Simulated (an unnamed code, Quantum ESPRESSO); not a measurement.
**CdF2 (Fm-3m): potentials for phonons**

Wanted: the same phonon run on CdF2 (Fm-3m) at several levels.

Method: DFT LDA, scalar-relativistic, plane waves, GBRV ultrasoft pseudopotentials, in Quantum ESPRESSO 7.5.

This is a report of a sequence of runs, with most program output left out.

## 1. Starting point

Symmetry: Fm-3m, No. 225, cubic system. Conventional cell: a = 5.388 Å, b = 5.388 Å, c = 5.388 Å, α = 90.00°, β = 90.00°, γ = 90.00°. Nearest to Cd lie 8 F at 2.33 Å. Nearest to F lie 4 Cd at 2.33 Å. Farther neighbours and most contacts between anions are not listed.

## 2. A first look

A cheap run with smearing and empty bands tells whether the crystal has a gap, which decides between fixed occupations and smearing later on.

File probe.in:

```
&control
   calculation = 'scf'
   prefix = 'x'
   outdir = './tmp'
   pseudo_dir = './pseudo'
   tprnfor = .true.
   tstress = .true.
   verbosity = 'high'
/
&system
   ibrav = 0
   nat = 3
   ntyp = 2
   ecutwfc = 45.0
   ecutrho = 270.0
   occupations = 'smearing'
   smearing = 'gaussian'
   degauss = 0.01
/
&electrons
   conv_thr = 1.0d-07
   mixing_beta = 0.7
   electron_maxstep = 100
/
ATOMIC_SPECIES
 Cd    112.4140  Cd.upf
 F      18.9984  F.upf
CELL_PARAMETERS angstrom
    -2.694000000    0.000000000    2.694000000
     0.000000000    2.694000000    2.694000000
    -2.694000000    2.694000000    0.000000000
ATOMIC_POSITIONS crystal
 Cd     0.000000000   0.000000000   0.000000000
 F      0.750000000   0.750000000   0.750000000
 F      0.250000000   0.250000000   0.250000000
K_POINTS automatic
 6 6 6 0 0 0
```

The run is started by

```bash
> OMP_NUM_THREADS=1 mpirun -n 4 pw.x -nk 4 -in probe.in > probe.out
```

Numbers from this step:

```
volume per atom   : 13.03 Å³
pressure          : -5.086 GPa
gap on the k-mesh : 2.776 eV
```

A gap of 2.8 eV opens on this mesh, so the crystal is taken as an insulator; the start stands at -5.1 GPa.

## 3. Relaxation

The harmonic expansion starts where the forces on the atoms vanish, and stress shifts the frequencies, so cell and atoms are relaxed with tight thresholds.

File relax.in:

```
&control
   calculation = 'vc-relax'
   prefix = 'x'
   outdir = './tmp'
   pseudo_dir = './pseudo'
   tprnfor = .true.
   tstress = .true.
   forc_conv_thr = 2.0d-05
   etot_conv_thr = 1.0d-07
   nstep = 40
/
&system
   ibrav = 0
   nat = 3
   ntyp = 2
   ecutwfc = 45.0
   ecutrho = 270.0
   occupations = 'fixed'
   nbnd = 15
/
&electrons
   conv_thr = 1.0d-11
   mixing_beta = 0.7
   electron_maxstep = 100
/
&ions
/
&cell
   press_conv_thr = 0.1
/
ATOMIC_SPECIES
 Cd    112.4140  Cd.upf
 F      18.9984  F.upf
CELL_PARAMETERS angstrom
    -2.694000000    0.000000000    2.694000000
     0.000000000    2.694000000    2.694000000
    -2.694000000    2.694000000    0.000000000
ATOMIC_POSITIONS crystal
 Cd     0.000000000   0.000000000   0.000000000
 F      0.750000000   0.750000000   0.750000000
 F      0.250000000   0.250000000   0.250000000
K_POINTS automatic
 6 6 6 0 0 0
```

The run is started by

```bash
> OMP_NUM_THREADS=1 mpirun -n 4 pw.x -nk 4 -in relax.in > relax.out
```

Step by step:

```csv
step,energy less that of the first step (eV),largest force (eV/Å),pressure (GPa),volume (Å³)
1,0.0000,0.0000,-5.07,39.10
2,-0.0229,0.0000,-2.29,38.10
3,-0.0281,0.0000,0.21,37.31
4,-0.0282,0.0000,-0.01,37.38
5,-0.0282,0.0000,0.00,37.38
6,-0.0275,0.0000,0.07,37.38
```

```csv
"conventional cell, symmetrised",before,after,change
a (Å),5.388,5.307,-1.5 %
b (Å),5.388,5.307,-1.5 %
c (Å),5.388,5.307,-1.5 %
volume (Å³/atom),13.03,12.46,-4.4 %
```

Final coordinates:

```
CELL_PARAMETERS angstrom
-2.65375 0.00000 2.65375
0.00000 2.65375 2.65375
-2.65375 2.65375 0.00000
ATOMIC_POSITIONS crystal
Cd 0.00000 0.00000 0.00000
F 0.75000 0.75000 0.75000
F 0.25000 0.25000 0.25000
```

The last row of the table of steps is pw.x's closing run on a basis chosen anew for the final cell, so its energy can jump.

This step gave:

```yaml
volume_per_atom: 12.46 Å³
pressure: 0.074 GPa
gap_on_the_k_mesh: 2.934 eV
```

The volume changes by -4.4 % from the cell with which this run began.

## 4. Ground state

Perturbation theory inherits every error of the wavefunctions, so the threshold is set near the limit of the arithmetic. With a gap, occupations are fixed, which also allows the response to an electric field.

File scf.in:

```
&control
   calculation = 'scf'
   prefix = 'x'
   outdir = './tmp'
   pseudo_dir = './pseudo'
   tprnfor = .true.
   tstress = .true.
/
&system
   ibrav = 0
   nat = 3
   ntyp = 2
   ecutwfc = 45.0
   ecutrho = 270.0
   occupations = 'fixed'
   nbnd = 15
/
&electrons
   conv_thr = 1.0d-12
   mixing_beta = 0.7
   electron_maxstep = 100
/
ATOMIC_SPECIES
 Cd    112.4140  Cd.upf
 F      18.9984  F.upf
CELL_PARAMETERS angstrom
    -2.653749150    0.000000000    2.653749150
     0.000000000    2.653749150    2.653749150
    -2.653749150    2.653749150    0.000000000
ATOMIC_POSITIONS crystal
 Cd     0.000000000   0.000000000   0.000000000
 F      0.750000000   0.750000000   0.750000000
 F      0.250000000   0.250000000   0.250000000
K_POINTS automatic
 8 8 8 0 0 0
```

The run is started by

```bash
> OMP_NUM_THREADS=1 mpirun -n 4 pw.x -nk 4 -in scf.in > scf.out
```

This step gave:

* pressure: 0.073 GPa
* gap on the k-mesh: 2.912 eV

The cell stands at 0.073 GPa, close enough for phonons.

## 5. Zone-centre response

At q = 0 one unit cell holds all displacements; symmetry groups them into irreducible representations that are solved one by one. The response to a field gives ε∞ and the Born charges, which polar modes need.

File ph.in:

```
phonons
&inputph
   prefix = 'x'
   outdir = './tmp'
   fildyn = 'g.dyn'
   tr2_ph = 1.0d-18
   epsil = .true.
/
0.000000000 0.000000000 0.000000000
```

The run is started by

```bash
> OMP_NUM_THREADS=1 mpirun -n 4 ph.x -nk 4 -in ph.in > ph.out
```

Read from the output:

| Property | Result |
| --- | --- |
| miss of the charge sum rule | 9.50e-4 e |
| largest acoustic frequency at the zone centre before the sum rule | -9.16 cm⁻¹ |
| highest optical zone-centre mode (no LO-TO term) | 317.9 cm⁻¹ |
| lowest optical zone-centre mode | 239.4 cm⁻¹ |
| mean high-frequency dielectric constant | 2.927 |
| largest Born charge in size (third of the trace) | 2.449 e |

Optical modes; normalised displacements of the dynamical-matrix file. Modes at Γ, with each element's share of the kinetic energy:

| mode | frequency (cm⁻¹) | symmetry | Cd % | F % |
| --- | --- | --- | --- | --- |
| 1 | 239.5 | T1u | 25 | 75 |
| 2 | 239.5 | T1u | 25 | 75 |
| 3 | 239.5 | T1u | 25 | 75 |
| 4 | 317.9 | T2g | 0 | 100 |
| 5 | 317.9 | T2g | 0 | 100 |
| 6 | 317.9 | T2g | 0 | 100 |

Displacements in mode 3 (239.5 cm⁻¹), the largest set to 1:
```
Cd1  0.10 -0.01  0.34
F2  -0.29  0.03 -1.00
F3  -0.29  0.03 -1.00
```

Displacements in mode 6 (317.9 cm⁻¹), the largest set to 1:
```
Cd1  0.00  0.00  0.00
F2  -0.68 -1.00  0.00
F3   0.68  1.00  0.00
```

Born charge (rows field, columns displacement), before the sum rule (e), principal values of the symmetric part by kind of site:

| atom | atoms with these values | low | middle | high | mean |
| --- | --- | --- | --- | --- | --- |
| Cd1 | 1 | 2.45 | 2.45 | 2.45 | 2.45 |
| F2 | 2 | -1.22 | -1.22 | -1.22 | -1.22 |

In full for Cd1:

```
2.45 0.00 0.00
0.00 2.45 0.00
0.00 0.00 2.45
```

High-frequency dielectric tensor:

```
2.93 0.00 0.00
0.00 2.93 0.00
0.00 0.00 2.93
```

The acoustic modes at Γ come out as far as 9.2 cm⁻¹ from zero, where they should vanish, a small numerical error; the Born charges miss their sum rule by 9.5e-4 e, which is good.

## 6. Zone-centre analysis

A rigid shift of the crystal must cost nothing, but grids and finite bases break this; the acoustic sum rule is imposed before the matrix is diagonalised again. With Born charges the intensities follow, and the static dielectric tensor.

File dynmat.in:

```
&input
   fildyn = 'g.dyn'
   asr = 'simple'
   lperm = .true.
/
```

The run is started by

```bash
> dynmat.x -in dynmat.in > dynmat.out
```

This step gave:

```yaml
highest_optical_zone_centre_mode_no_lo_to_term: 318.2 cm⁻¹
lowest_optical_zone_centre_mode: 239.8 cm⁻¹
mean_static_dielectric_constant: 7.761
```

Zone-centre frequencies as printed; negative means imaginary. Modes:

```
mode  frequency (cm⁻¹)
   1                 0
   2                 0
   3                 0
   4             239.8
   5             239.8
   6             239.8
   7             318.2
   8             318.2
   9             318.2
```

Degenerate modes summed, no LO-TO term. Lines of the infrared spectrum (strongest = 100):

| position (cm⁻¹) | lines merged | label | IR intensity, relative |
| --- | --- | --- | --- |
| 240 | 3 | T1u | 100 |
| 318 | 3 | T2g | 0.0 |

Static dielectric tensor (ions relaxed, fixed cell):

```
7.76 0.00 0.00
0.00 7.76 0.00
0.00 0.00 7.76
```

The rule also moves an optical mode by 0.3 cm⁻¹.

## 7. Modes along a direction of q (1 0 0)

A longitudinal polar mode sets up a macroscopic field that stiffens it; the term hangs on the direction from which q goes to zero.

File dynmat.in:

```
&input
   fildyn = 'g.dyn'
   asr = 'simple'
   q(1) = 1.0
   q(2) = 0.0
   q(3) = 0.0
/
```

The run is started by

```bash
> dynmat.x -in dynmat.in > dynmat.out
```

Numbers from this step:

| Quantity | Value |
| --- | --- |
| highest mode moved by the LO-TO term | 390.4 cm⁻¹ |

Zone-centre frequencies as printed; negative means imaginary. Modes:

```
mode  frequency (cm⁻¹)
   1                 0
   2                 0
   3                 0
   4             239.8
   5             239.8
   6             318.2
   7             318.2
   8             318.2
   9             390.4
```

The field moves one mode, from 240 to 390 cm⁻¹; the others stay.

## 8. Relaxation, LDA, PseudoDojo stringent NC

Each level has its own equilibrium cell, and frequencies belong to that cell.

The potential files change with the level, under the same file names as before.

This step: DFT LDA, scalar-relativistic, plane waves, PseudoDojo stringent norm-conserving pseudopotentials (Quantum ESPRESSO 7.5).

Changes to relax.in since step 3:

```diff
@@ -15,6 +15,5 @@
    ntyp = 2
-   ecutwfc = 45.0
-   ecutrho = 270.0
+   ecutwfc = 94.0
    occupations = 'fixed'
-   nbnd = 15
+   nbnd = 19
 /
@@ -34,5 +33,5 @@
 CELL_PARAMETERS angstrom
-    -2.694000000    0.000000000    2.694000000
-     0.000000000    2.694000000    2.694000000
-    -2.694000000    2.694000000    0.000000000
+    -2.653749150    0.000000000    2.653749150
+     0.000000000    2.653749150    2.653749150
+    -2.653749150    2.653749150    0.000000000
 ATOMIC_POSITIONS crystal
```

The run is started by

```bash
> OMP_NUM_THREADS=1 mpirun -n 4 pw.x -nk 4 -in relax.in > relax.out
```

Step by step:

| step | energy less that of the first step (eV) | largest force (eV/Å) | pressure (GPa) | volume (Å³) |
| --- | --- | --- | --- | --- |
| 1 | 0.0000 | 0.0000 | -1.15 | 37.38 |
| 2 | -0.0010 | 0.0000 | -0.38 | 37.16 |
| 3 | -0.0012 | 0.0000 | 0.01 | 37.05 |
| 4 | -0.0012 | 0.0000 | 0.00 | 37.05 |
| 5 | -0.0003 | 0.0000 | -0.05 | 37.05 |

```csv
"conventional cell, symmetrised",before,after,change
a (Å),5.307,5.292,-0.3 %
b (Å),5.307,5.292,-0.3 %
c (Å),5.307,5.292,-0.3 %
volume (Å³/atom),12.46,12.35,-0.9 %
```

Final coordinates:

```
Cd F
1.0
    -2.64605    0.00000    2.64605
     0.00000    2.64605    2.64605
    -2.64605    2.64605    0.00000
Cd F
1 2
Direct
  0.00000 0.00000 0.00000
  0.75000 0.75000 0.75000
  0.25000 0.25000 0.25000
```

Read from the output:

```yaml
volume_per_atom: 12.35 Å³
pressure: -0.04800 GPa
gap_on_the_k_mesh: 3.037 eV
```

The volume changes by -0.9 % from the cell with which this run began.

## 9. Self-consistent run for the response, LDA, PseudoDojo stringent NC

Changes to scf.in since step 4:

```diff
@@ -12,6 +12,5 @@
    ntyp = 2
-   ecutwfc = 45.0
-   ecutrho = 270.0
+   ecutwfc = 94.0
    occupations = 'fixed'
-   nbnd = 15
+   nbnd = 19
 /
@@ -26,5 +25,5 @@
 CELL_PARAMETERS angstrom
-    -2.653749150    0.000000000    2.653749150
-     0.000000000    2.653749150    2.653749150
-    -2.653749150    2.653749150    0.000000000
+    -2.646053859    0.000000000    2.646053859
+     0.000000000    2.646053859    2.646053859
+    -2.646053859    2.646053859    0.000000000
 ATOMIC_POSITIONS crystal
```

The run is started by

```bash
> OMP_NUM_THREADS=1 mpirun -n 4 pw.x -nk 4 -in scf.in > scf.out
```

Read from the output:

| Property | Result |
| --- | --- |
| pressure | -0.05200 GPa |
| gap on the k-mesh | 3.015 eV |

## 10. Linear response at Γ, LDA, PseudoDojo stringent NC

It starts from a fresh copy of the ground state of step 9.

ph.in is that of step 5.

The run is started by

```bash
> OMP_NUM_THREADS=1 mpirun -n 4 ph.x -nk 4 -in ph.in > ph.out
```

Numbers from this step:

* miss of the charge sum rule: 0.001070 e
* largest acoustic frequency at the zone centre before the sum rule: -1.53 cm⁻¹
* highest optical zone-centre mode (no LO-TO term): 320.7 cm⁻¹
* lowest optical zone-centre mode: 240.5 cm⁻¹
* mean high-frequency dielectric constant: 2.916
* largest Born charge in size (third of the trace): 2.452 e

Optical modes; normalised displacements of the dynamical-matrix file. The modes at Γ (shares of kinetic energy by element, %):

```csv
mode,frequency (cm⁻¹),symmetry,Cd %,F %
1,240.5,T1u,25,75
2,240.5,T1u,25,75
3,240.5,T1u,25,75
4,320.7,T2g,0,100
5,320.7,T2g,0,100
6,320.7,T2g,0,100
```

Displacements in mode 3 (240.5 cm⁻¹), the largest set to 1:
```
Cd1  0.07  0.04 -0.34
F2  -0.20 -0.12  1.00
F3  -0.20 -0.12  1.00
```

Displacements in mode 6 (320.7 cm⁻¹), the largest set to 1:
```
Cd1  0.00  0.00  0.00
F2  -1.00 -0.64 -0.10
F3   1.00  0.64  0.10
```

The acoustic modes at Γ come out as far as 1.5 cm⁻¹ from zero, where they should vanish, a small numerical error; the Born charges miss their sum rule by 0.0011 e, which is good.

## 11. Zone-centre analysis, LDA, PseudoDojo stringent NC

File dynmat.in:

```
&input
   fildyn = 'g.dyn'
   asr = 'simple'
   lperm = .true.
/
```

The run is started by

```bash
> dynmat.x -in dynmat.in > dynmat.out
```

This step gave:

| Item | Value |
| --- | --- |
| highest optical zone-centre mode (no LO-TO term) | 320.8 cm⁻¹ |
| mean static dielectric constant | 7.774 |

Zone-centre frequencies as printed; negative means imaginary. Modes:

```
mode  frequency (cm⁻¹)
   1                 0
   2                 0
   3                 0
   4             240.5
   5             240.5
   6             240.5
   7             320.8
   8             320.8
   9             320.8
```

With LDA and PseudoDojo stringent NC the highest optical mode lies at 321 cm⁻¹, +0.8 % from the first level, in a cell 0.9 % smaller.

## 12. The ladder

Simple sum rule. Levels:

```csv
functional,potentials,ecutwfc (Ry),volume (Å³/atom),pressure (GPa),gap (eV),mode 4 (cm⁻¹),mode 5 (cm⁻¹),mode 6 (cm⁻¹),mode 7 (cm⁻¹),mode 8 (cm⁻¹),mode 9 (cm⁻¹),mean ε∞
LDA,GBRV ultrasoft,45,12.46,0.07,2.912,239.8,239.8,239.8,318.2,318.2,318.2,2.927
LDA,PseudoDojo stringent norm-conserving,94,12.35,-0.05,3.015,240.5,240.5,240.5,320.8,320.8,320.8,2.916
```

## 13. Cross-check with the unnamed code

The same cell goes through another code, with its own cutoff. The potentials differ. Its k mesh is centred on Γ.

This step: DFT LDA, scalar-relativistic, plane waves, PseudoDojo norm-conserving pseudopotentials (unnamed code).

File input.yaml:

```yaml
crystal:
  lattice:
    - [-2.65374915, 0.0, 2.65374915]
    - [0.0, 2.65374915, 2.65374915]
    - [-2.65374915, 2.65374915, 0.0]
  atoms:
    - { symbol: Cd, position: [0.0, 0.0, 0.0] }
    - { symbol: F, position: [0.75, 0.75, 0.75] }
    - { symbol: F, position: [0.25, 0.25, 0.25] }
kpoints:
  mp_grid: { grid: [8, 8, 8] }
hamiltonian:
  xc: lda
  pseudopotentials: { kind: nc, accuracy: standard }
scf:
  occupations: { method: fixed }
output:
  eigenvalues: true
phonons:
  method: dfpt
  dielectric: true
  rigid_motions: translations
  raman: true
```

The run is started by

```bash
> dft run input.yaml --threads 4 --pin off --max-ram 8192MiB --backend cpu --events-out ev --progress --plain --runs-dir out
```

The job ended after 3.3 min (4 threads; peak memory 1.6 GiB; 13 min of CPU time).

Read from the output:

| Quantity | Value |
| --- | --- |
| gap on the k-mesh | 2.984 eV |
| volume per atom | 12.46 Å³ |
| sum-rule residual before enforcement | 0.003087 eV/Å² |
| miss of the charge sum rule | 2.04e-4 e |
| highest optical zone-centre mode (no LO-TO term) | 315.6 cm⁻¹ |
| lowest optical zone-centre mode | 234.5 cm⁻¹ |
| mean high-frequency dielectric constant | 2.919 |
| largest Born charge in size (third of the trace) | 2.454 e |
| mean static dielectric constant | 7.996 |
| highest mode moved by the LO-TO term | 388.1 cm⁻¹ |

Transverse modes. Infrared lines, with heights relative to the strongest:

```
position (cm⁻¹)  label  IR intensity ((D/Å)²/amu), degenerate modes summed, relative
            234    T1u                                                           100
            316    T2g                                                           0.0
```

Activity x (w_L - w)^4 (n + 1)/w, 532 nm, 300 K. Lines of the Raman spectrum (strongest = 100):

| position (cm⁻¹) | label | Stokes intensity, strongest 100 |
| --- | --- | --- |
| 234 | T1u | 0.0 |
| 316 | T2g | 100 |

## 14. The two compared: QE GBRV and the unnamed code, PseudoDojo

Numbers from this step:

```
root-mean-square difference : 4.18 cm⁻¹
largest difference          : 5.29 cm⁻¹
```

Frequencies side by side, by row:

```csv
q (reciprocal lattice),mode,QE GBRV (cm⁻¹),"unnamed code, PseudoDojo (cm⁻¹)"
0 0 0,1,0,0
0 0 0,2,0,0
0 0 0,3,0,0
0 0 0,4,239.8,234.5
0 0 0,5,239.8,234.5
0 0 0,6,239.8,234.5
0 0 0,7,318.2,315.6
0 0 0,8,318.2,315.6
0 0 0,9,318.2,315.6
```

The two runs side by side. Further quantities:

| quantity | QE GBRV | unnamed code, PseudoDojo |
| --- | --- | --- |
| mean ε∞ | 2.927 | 2.919 |
| largest Born charge in size (e; the first before, the second after the charge sum rule) | 2.449 | 2.454 |

At the zone centre the largest difference (acoustic modes at Γ apart) is 2 % of the highest mode.

## 15. Summary of results

* space group after relaxation: Fm-3m
* volume per atom: 12.5 Å³
* gap on the k-mesh: 2.91 eV
* highest optical zone-centre mode (no LO-TO term): 318.2 cm⁻¹
* lowest optical zone-centre mode: 239.8 cm⁻¹
* highest mode moved by the LO-TO term: 390.4 cm⁻¹
* mean high-frequency dielectric constant: 2.93
* largest Born charge in size (third of the trace): 2.45 e
* mean static dielectric constant: 7.76
* imaginary optical modes at the zone centre, first level (no q mesh in this session): none
* highest listed optical mode, LDA with GBRV ultrasoft: 318.2 cm⁻¹
* highest listed optical mode, LDA with PseudoDojo stringent NC: 320.8 cm⁻¹
* largest difference from the unnamed code, PseudoDojo: 5.29 cm⁻¹

Counted from their means, the levels span 0.9 % in volume and 0.8 % in the highest listed mode, with one functional throughout. Left out of this account: PBE with PseudoDojo stringent NC, since it is gradient-corrected and no frozen-mode check or second program bears its response out; RPBE with PseudoDojo NC, since it is gradient-corrected and no frozen-mode check or second program bears its response out; revPBE with PseudoDojo NC, since it is gradient-corrected and no frozen-mode check or second program bears its response out. What is said of the levels holds for those shown. At the LDA level the optical modes of CdF2 (Fm-3m) at the zone centre (no LO-TO term) run from 240 to 318 cm⁻¹. Along the directions run, the highest mode that the macroscopic field moves lies at 390 cm⁻¹. Lattice motion raises the mean dielectric constant from 2.927 to 7.761. The Born charge of Cd is 2.449 e against a formal charge of +2, somewhat above it. Of the 6 optical modes, 3 are infrared active alone and 3 are Raman active alone; inversion symmetry keeps the two sets apart. QE GBRV and the unnamed code, PseudoDojo differ by 4.2 cm⁻¹ in the root mean square and by 5.3 cm⁻¹ at most, 1.7 % of the highest mode compared (acoustic modes at Γ left out); the two use different potentials, and the cell was not relaxed for the second set. These are harmonic frequencies at zero temperature: anharmonic shifts and linewidths and thermal expansion are left out. The LDA runs differ in the fit of the correlation energy, Perdew-Zunger in some and Perdew-Wang in others.

[Host names and launcher messages were left out of these logs when they were recorded.]

[Logs are printed without paths, hosts, clocks, repeated set-up lines and the standing remarks that a program may print on its own settings, such as how far it seeks lower states.]

[Hosts, paths, dates, database ids (printed as entryN), source tags and the programs' standing remarks are cut or masked in the printed files.]
